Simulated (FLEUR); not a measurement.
# VSe2: parallel and opposed starts, part 2 of 3

A self-consistent run ends on one state, which hangs on the start. Several orders of VSe2 are started in FLEUR and their energies compared.

FLEUR MaX-R8.1; PBE with U = 3.2 eV on V d; all-electron FLAPW, Dirac cores, scalar-relativistic bands.

So far. Step 2 (Run 1 (ferro +)): After 30 cycles the largest moment stands at 1.41 μB.

**3. Start 2: antiferro q=(0,1/2,0) +-**

An opposed order shows whether neighbours prefer unlike signs.

The cell is doubled to 6 atoms to hold this order. The mesh is halved along the doubled vector, so that both cells sample the same points. The k list default-1 (kpts.xml, not shown) is a Γ-centred 8×4×4 mesh.

The input, inp.xml:

```
<?xml version="1.0" encoding="UTF-8" standalone="no"?>
<fleurInput fleurInputVersion="0.39">
   <comment>
      VSe2
   </comment>
   <calculationSetup>
      <cutoffs Kmax="3.66" Gmax="11.0" GmaxXC="11.0" numbands="0"/>
      <scfLoop itmax="120" minDistance="0.0001" maxIterBroyd="15" imix="Anderson" alpha="0.05" precondParam="0.0" spinf="2.0" sdNocoIR="T"/>
      <coreElectrons ctail="T" frcor="F" kcrel="0" coretail_lmax="0"/>
      <xcFunctional name="pbe" relativisticCorrections="F"/>
      <magnetism jspins="2"/>
      <soc l_soc="F" theta="0.0" phi="0.0" spav="F"/>
      <expertModes spex="0" secvar="F"/>
      <geometryOptimization l_f="F" forcealpha="1.0" forcemix="BFGS" epsdisp="0.00001" epsforce="0.00001"/>
      <ldaU l_linMix="F" mixParam="0.05" spinf="1.0"/>
   </calculationSetup>
   <cell>
      <bzIntegration valenceElectrons="90.0" mode="hist" fermiSmearingEnergy="0.00183747">
         <kPointListSelection listName="default-1"/>
         <xi:include xmlns:xi="http://www.w3.org/2001/XInclude" href="kpts.xml"> </xi:include>
      </bzIntegration>
      <xi:include xmlns:xi="http://www.w3.org/2001/XInclude" href="sym.xml"> </xi:include>
      <bulkLattice scale="1.0">
         <bravaisMatrix>
            <row-1>    6.3419208741575996     0.0000000000000000     0.0000000000000000</row-1>
            <row-2>   -6.3419208741575996    10.9845282074821444     0.0000000000000000</row-2>
            <row-3>    0.0000000000000000     0.0000000000000000    11.5348882645583988</row-3>
         </bravaisMatrix>
      </bulkLattice>
   </cell>
   <atomSpecies>
      <species name="Vanadium (2.001" element="V" atomicNumber="23">
         <mtSphere radius="2.24" gridPoints="741" logIncrement="0.016"/>
         <atomicCutoffs lmax="8" lnonsphr="6"/>
         <electronConfig flipSpins="F">
            <coreConfig>(1s1/2) (2s1/2) (2p1/2) (2p3/2)</coreConfig>
            <valenceConfig>(3s1/2) (3p1/2) (3p3/2) (4s1/2) (3d3/2) (3d5/2)</valenceConfig>
            <stateOccupation state="(3d3/2)" spinUp="0.7005" spinDown="0.4995"/>
            <stateOccupation state="(3d5/2)" spinUp="1.8" spinDown="0.0"/>
         </electronConfig>
         <energyParameters s="4" p="4" d="3" f="4"/>
         <ldaU l="2" U="3.2" J="0.0" l_amf="F"/>
         <lo type="SCLO" l="0" n="3" eDeriv="0"/>
         <lo type="SCLO" l="1" n="3" eDeriv="0"/>
      </species>
      <species name="Vanadium (-2.001" element="V" atomicNumber="23">
         <mtSphere radius="2.24" gridPoints="741" logIncrement="0.016"/>
         <atomicCutoffs lmax="8" lnonsphr="6"/>
         <electronConfig flipSpins="F">
            <coreConfig>(1s1/2) (2s1/2) (2p1/2) (2p3/2)</coreConfig>
            <valenceConfig>(3s1/2) (3p1/2) (3p3/2) (4s1/2) (3d3/2) (3d5/2)</valenceConfig>
            <stateOccupation state="(3d3/2)" spinUp="0.4995" spinDown="0.7005"/>
            <stateOccupation state="(3d5/2)" spinUp="0.0" spinDown="1.8"/>
         </electronConfig>
         <energyParameters s="4" p="4" d="3" f="4"/>
         <ldaU l="2" U="3.2" J="0.0" l_amf="F"/>
         <lo type="SCLO" l="0" n="3" eDeriv="0"/>
         <lo type="SCLO" l="1" n="3" eDeriv="0"/>
      </species>
      <species name="Selenium (Se)" element="Se" atomicNumber="34">
         <mtSphere radius="2.24" gridPoints="741" logIncrement="0.017"/>
         <atomicCutoffs lmax="8" lnonsphr="6"/>
         <electronConfig flipSpins="F">
            <coreConfig>(1s1/2) (2s1/2) (2p1/2) (2p3/2) (3s1/2) (3p1/2) (3p3/2)</coreConfig>
            <valenceConfig>(4s1/2) (3d3/2) (3d5/2) (4p1/2) (4p3/2)</valenceConfig>
            <stateOccupation state="(4p1/2)" spinUp="0.666667" spinDown="0.666667"/>
            <stateOccupation state="(4p3/2)" spinUp="1.333333" spinDown="1.333333"/>
         </electronConfig>
         <energyParameters s="4" p="4" d="3" f="4"/>
      </species>
   </atomSpecies>
   <atomGroups>
      <atomGroup species="Vanadium (2.001">
         <relPos label="                   1">.0000000000 .0000000000 .0000000000</relPos>
         <force calculate="T" relaxXYZ="TTT"/>
      </atomGroup>
      <atomGroup species="Vanadium (-2.001">
         <relPos label="                   2">.0000000000 1.000/2.000 .0000000000</relPos>
         <force calculate="T" relaxXYZ="TTT"/>
      </atomGroup>
      <atomGroup species="Selenium (Se)">
         <relPos label="                   3">-1.000/3.000 1.000/6.000 -.2412709400</relPos>
         <relPos label="                   6">1.000/3.000 -1.000/6.000 .2412709400</relPos>
         <force calculate="T" relaxXYZ="TTT"/>
      </atomGroup>
      <atomGroup species="Selenium (Se)">
         <relPos label="                   4">-1.000/3.000 -1.000/3.000 -.2412709400</relPos>
         <relPos label="                   5">1.000/3.000 1.000/3.000 .2412709400</relPos>
         <force calculate="T" relaxXYZ="TTT"/>
      </atomGroup>
   </atomGroups>
   <output dos="F" band="F" slice="F">
      <bandDOS minEnergy="-.5*Htr" maxEnergy="0.5*Htr" sigma="0.015" storeEVData="T"/>
      <plotting iplot="0" polar="F">
         <plot TwoD="T" vec1="  1.0  0.0  0.0" vec2="  0.0  1.0  0.0" vec3="  0.0  0.0  1.0" zero="  0.0  0.0  0.0" file="plot"/>
      </plotting>
      <moessbauerParams electricFieldGradient="F" isomerShift="F" coreHyperfine="F" valenceHyperfine="F"/>
   </output>
</fleurInput>
```

The input, crystal.txt:

```
VSe2
&input film=F cartesian=F /
3.35600000000  0.00000000000  0.00000000000
-3.35600000000  5.81276200000  0.00000000000
0.00000000000  0.00000000000  6.10400000000
1.8897261246
1.0 1.0 1.0

6
23 0.00000000000  0.00000000000  0.00000000000 : 2.001
23 0.00000000000  0.50000000000  0.00000000000 : -2.001
34 0.66666666500  0.16666666500  0.75872906000
34 0.66666666500  0.66666666500  0.75872906000
34 0.33333333500  0.33333333500  0.24127094000
34 0.33333333500  0.83333333500  0.24127094000

&kpt div1=8 div2=4 div3=4 gamma=T /
```

The run is started by

```
OMP_NUM_THREADS=1 inpgen -f crystal.txt > inpgen.log  # inp.xml is then edited as shown
OMP_NUM_THREADS=1 mpirun -n 4 fleur_MPI > fleur.log
```

Output:

```text
[banner, memory and clock lines left out]
Welcome to FLEUR        (www.flapw.de)
      MaX-Release 8.1          (www.max-centre.eu)

 ========== k-point set info ==========
 Selected k-point list: default-1
 k-point list type: mesh
 8 x 4 x 4
 Number of k points: 68

 ------------Calculation Setup---------------------------
 Number of PE/node        :            4
 Number of OMP-threads    :            1
 k-points in parallel     :            4
 pe's per k-point         :            1
 No of k-point loops      :           17
 Eigenvalue solver        :       lapack
 Number of basis functions:          711
 Approximate size of matrices (H+S) per k-point:         0.008 GB
 no density matrix found ... skipping LDA+U
 Reset of history
 Iteration:     1   Distance:       6.77869280 me/bohr^3
 Iteration:     2   Distance:       6.30352838 me/bohr^3
 Iteration:     3   Distance:       6.12070001 me/bohr^3
 Iteration:     4   Distance:       4.74056140 me/bohr^3
 Iteration:     5   Distance:       3.15340850 me/bohr^3
 Iteration:     6   Distance:       2.64304572 me/bohr^3
 Iteration:     7   Distance:       1.56963783 me/bohr^3
 Iteration:     8   Distance:       1.73684314 me/bohr^3
 Iteration:     9   Distance:       1.75635954 me/bohr^3
 Iteration:    10   Distance:       1.22204975 me/bohr^3
[... 28 iterations left out ...]
 Iteration:    39   Distance:       0.00094464 me/bohr^3
 Iteration:    40   Distance:       0.00038211 me/bohr^3
 Iteration:    41   Distance:       0.00026987 me/bohr^3
 Iteration:    42   Distance:       0.00024881 me/bohr^3
 Iteration:    43   Distance:       0.00016431 me/bohr^3
 Iteration:    44   Distance:       0.00012217 me/bohr^3
 Iteration:    45   Distance:       0.00012049 me/bohr^3
 Iteration:    46   Distance:       0.00011081 me/bohr^3
 Iteration:    47   Distance:       0.00011925 me/bohr^3
 Iteration:    48   Distance:       0.00007831 me/bohr^3

 ********************************************************************
 Run finished successfully
 Stop message:
   all done
 ********************************************************************

--- out.xml (last complete iteration) ---
<iteration numberForCurrentRun="   48" overallNumber="   48">
         [... left out ...]
         <bandgap value="0.0000032459" units="eV"/>
         <sumValenceSingleParticleEnergies value="-79.4394820303" units="Htr"/>
         <FermiEnergy value="0.2583670780" units="Htr"/>
         <valenceDensity>
            <mtCharges spin="1">
               <mtCharge atomType="1" total="6.3652984" s="1.1064572" p="3.1075406" d="2.1336572" f="0.0149336"/>
               <mtCharge atomType="2" total="4.9539515" s="1.0975968" p="3.0918079" d="0.7469064" f="0.0145470"/>
               <mtCharge atomType="3" total="7.0351605" s="0.7656196" p="1.2594607" d="5.0035977" f="0.0050628"/>
               <mtCharge atomType="4" total="7.0713513" s="0.7656857" p="1.2972481" d="5.0028592" f="0.0043384"/>
            </mtCharges>
            <mtCharges spin="2">
               <mtCharge atomType="1" total="4.9539504" s="1.0975967" p="3.0918078" d="0.7469055" f="0.0145470"/>
               <mtCharge atomType="2" total="6.3652972" s="1.1064572" p="3.1075406" d="2.1336560" f="0.0149337"/>
               <mtCharge atomType="3" total="7.0713504" s="0.7656856" p="1.2972473" d="5.0028592" f="0.0043384"/>
               <mtCharge atomType="4" total="7.0351615" s="0.7656196" p="1.2594616" d="5.0035977" f="0.0050628"/>
            </mtCharges>
            <spinDependentCharge spin="1" total="45.0000014" interstitial="5.4677279" mtSpheres="39.5322734"/>
            <spinDependentCharge spin="2" total="44.9999986" interstitial="5.4677272" mtSpheres="39.5322715"/>
            <totalCharge value="90.0000000000"/>
         </valenceDensity>
         [... left out ...]
         <magneticMomentsInMTSpheres units="muBohr">
            <globalMagMoment atomType="1" vec="0.00000   0.00000   1.41135"/>
            <localMagMoment atomType="1" vec="0.00000   0.00000   1.41135"/>
            <globalMagMoment atomType="2" vec="0.00000   0.00000  -1.41135"/>
            <localMagMoment atomType="2" vec="0.00000   0.00000  -1.41135"/>
            <globalMagMoment atomType="3" vec="0.00000   0.00000  -0.03619"/>
            <localMagMoment atomType="3" vec="0.00000   0.00000  -0.03619"/>
            <globalMagMoment atomType="4" vec="0.00000   0.00000   0.03619"/>
            <localMagMoment atomType="4" vec="0.00000   0.00000   0.03619"/>
         </magneticMomentsInMTSpheres>
         [... left out ...]
         <totalEnergy value="   -11619.4236708545" units="Htr">
            <sumOfEigenvalues value="    -6727.2148673898">
               <coreElectrons value="-6647.7753853595"/>
               <valenceElectrons value="-79.4394820303"/>
            </sumOfEigenvalues>
            <densityCoulombPotentialIntegral value="-18024.0658094057"/>
            <densityEffectivePotentialIntegral value="-18600.4678651977"/>
            <chargeDenXCDenIntegral value="-443.2607753400"/>
            <FockExchangeEnergyValence value="0.0000000000"/>
            <FockExchangeEnergyCore value="0.0000000000"/>
         [... left out ...]
            <dftUCorrection value="-0.1538085940"/>
            <tkbTimesEntropy value="0.0010128807"/>
            <freeEnergy value="-11619.4246837352"/>
            <extrapolationTo0K value="-11619.4241772949"/>
         </totalEnergy>
         [... left out ...]
         <ldaUDensityMatrixConvergence>
            <distance spin="1" distance="0.000019"/>
            <distance spin="2" distance="0.000018"/>
         </ldaUDensityMatrixConvergence>
         <densityConvergence units="me/bohr^3">
            <chargeDensity spin="1" distance="0.0000497838"/>
            <chargeDensity spin="2" distance="0.0000504099"/>
            <overallChargeDensity distance="0.0000783052"/>
            <spinDensity distance="0.0000625098"/>
         </densityConvergence>
      </iteration>
```

Run time: 8.3 min. Hardware: 4 MPI ranks of Intel Xeon Platinum 8259CL at 2.50GHz (Skylake/Cascade Lake), shared host; peak memory 0.65 GiB; 33 min of CPU time.

Spin moment in the muffin-tin sphere by atom:

| atom | spin moment in the muffin-tin sphere (μB) |
| --- | --- |
| V1 | 1.41 |
| V2 | -1.41 |
| Se3 | -0.04 |
| Se4 | 0.04 |
| Se5 | 0.04 |
| Se6 | -0.04 |

Numbers from this step:

| Quantity | Value |
| --- | --- |
| free energy | -316180.6530 eV |
| program's band gap on this mesh (in a metal only a level spacing) | 3.25e-6 eV |
| magnetization | 0 μB |
| final state | antiferromagnetic |

It lies 84.4 meV a seeded atom under the first start, and its largest moment is 1.41 μB against 1.41 μB.

**4. Run 3 (antiferro q=(0,0,1/2) +-)**

Reversing part of the moments tests the sign of the couplings between them.

This order needs a doubled cell of 6 atoms. The mesh is halved along the doubled vector, so that both cells sample the same points. The k list default-1 (kpts.xml, not shown) is a Γ-centred 8×8×2 mesh.

inp.xml: that of step 3 with these lines changed.

```diff
@@ -24,5 +24,5 @@
          <bravaisMatrix>
-            <row-1>    6.3419208741575996     0.0000000000000000     0.0000000000000000</row-1>
-            <row-2>   -6.3419208741575996    10.9845282074821444     0.0000000000000000</row-2>
-            <row-3>    0.0000000000000000     0.0000000000000000    11.5348882645583988</row-3>
+            <row-1>    6.3419205958387366     0.0000000645908389     0.0000000000000000</row-1>
+            <row-2>   -3.1709603538552615     5.4922643124802200     0.0000000000000000</row-2>
+            <row-3>    0.0000000000000000     0.0000000000000000    23.0697765291167975</row-3>
          </bravaisMatrix>
@@ -77,3 +77,3 @@
       <atomGroup species="Vanadium (-2.001">
-         <relPos label="                   2">.0000000000 1.000/2.000 .0000000000</relPos>
+         <relPos label="                   2">.0000000000 .0000000000 1.000/2.000</relPos>
          <force calculate="T" relaxXYZ="TTT"/>
@@ -81,4 +81,4 @@
       <atomGroup species="Selenium (Se)">
-         <relPos label="                   3">-1.000/3.000 1.000/6.000 -.2412709400</relPos>
-         <relPos label="                   6">1.000/3.000 -1.000/6.000 .2412709400</relPos>
+         <relPos label="                   3">-1.000/3.000 1.000/3.000 .3793645300</relPos>
+         <relPos label="                   6">1.000/3.000 -1.000/3.000 -.3793645300</relPos>
          <force calculate="T" relaxXYZ="TTT"/>
@@ -86,4 +86,4 @@
       <atomGroup species="Selenium (Se)">
-         <relPos label="                   4">-1.000/3.000 -1.000/3.000 -.2412709400</relPos>
-         <relPos label="                   5">1.000/3.000 1.000/3.000 .2412709400</relPos>
+         <relPos label="                   4">-1.000/3.000 1.000/3.000 -.1206354700</relPos>
+         <relPos label="                   5">1.000/3.000 -1.000/3.000 .1206354700</relPos>
          <force calculate="T" relaxXYZ="TTT"/>
```

The input, crystal.txt:

```
VSe2
&input film=F cartesian=F /
3.35599985272  0.00000003418  0.00000000000
-1.67799995596  2.90638111046  0.00000000000
0.00000000000  0.00000000000  12.20800000000
1.8897261246
1.0 1.0 1.0

6
23 0.00000000000  0.00000000000  0.00000000000 : 2.001
23 0.00000000000  0.00000000000  0.50000000000 : -2.001
34 0.66666666667  0.33333333333  0.37936453000
34 0.66666666667  0.33333333333  0.87936453000
34 0.33333333333  0.66666666667  0.12063547000
34 0.33333333333  0.66666666667  0.62063547000

&kpt div1=8 div2=8 div3=2 gamma=T /
```

Output:

```text
[banner, memory and clock lines left out]
Welcome to FLEUR        (www.flapw.de)
      MaX-Release 8.1          (www.max-centre.eu)

 ========== k-point set info ==========
 Selected k-point list: default-1
 k-point list type: mesh
 8 x 8 x 2
 Number of k points: 20

 [... set-up left out ...]
 no density matrix found ... skipping LDA+U
 Reset of history
 Iteration:     1   Distance:       6.44886062 me/bohr^3
 Iteration:     2   Distance:       5.77994453 me/bohr^3
 Iteration:     3   Distance:       5.59060069 me/bohr^3
 Iteration:     4   Distance:       2.43330064 me/bohr^3
[...]
[... left out ...]
            <freeEnergy value="-11619.4181592228"/>
            <extrapolationTo0K value="-11619.4177430056"/>
         </totalEnergy>
         [... left out ...]
         <ldaUDensityMatrixConvergence>
            <distance spin="1" distance="0.000002"/>
            <distance spin="2" distance="0.000001"/>
         </ldaUDensityMatrixConvergence>
         <densityConvergence units="me/bohr^3">
            <chargeDensity spin="1" distance="0.0000179430"/>
            <chargeDensity spin="2" distance="0.0000159845"/>
            <overallChargeDensity distance="0.0000304655"/>
            <spinDensity distance="0.0000150588"/>
         </densityConvergence>
      </iteration>
```

Wall time 2.3 min (4 MPI ranks); peak memory 0.38 GiB; 9.1 min of CPU time.

Spin moment in the muffin-tin sphere by atom:

| atom | spin moment in the muffin-tin sphere (μB) |
| --- | --- |
| V1 | 1.41 |
| V2 | -1.41 |
| Se3 | 0.16 |
| Se4 | -0.16 |
| Se5 | -0.16 |
| Se6 | 0.16 |

Read from the output:

```
free energy                                                       : -316180.4755 eV
program's band gap on this mesh (in a metal only a level spacing) : 0.07196 eV
magnetization                                                     : 0 μB
final state                                                       : antiferromagnetic
```

It lies 4.37 meV a seeded atom over the first start, and its largest moment is 1.41 μB against 1.41 μB.

(Continued in part 3 of 3.)

[Logs and program files are shortened in this print: banners, set-up blocks, solver, clock and traceback lines can be left out without a mark of their own.]

[Logs are printed without paths, hosts, clocks, repeated set-up lines and the standing remarks that a program may print on its own settings, such as how far it seeks lower states.]

[Hosts, paths, dates, database ids (printed as entryN), source tags and the programs' standing remarks are cut or masked in the printed files.]

[Where a cell is said to come from a database of computed structures, the database is the Materials Project.]
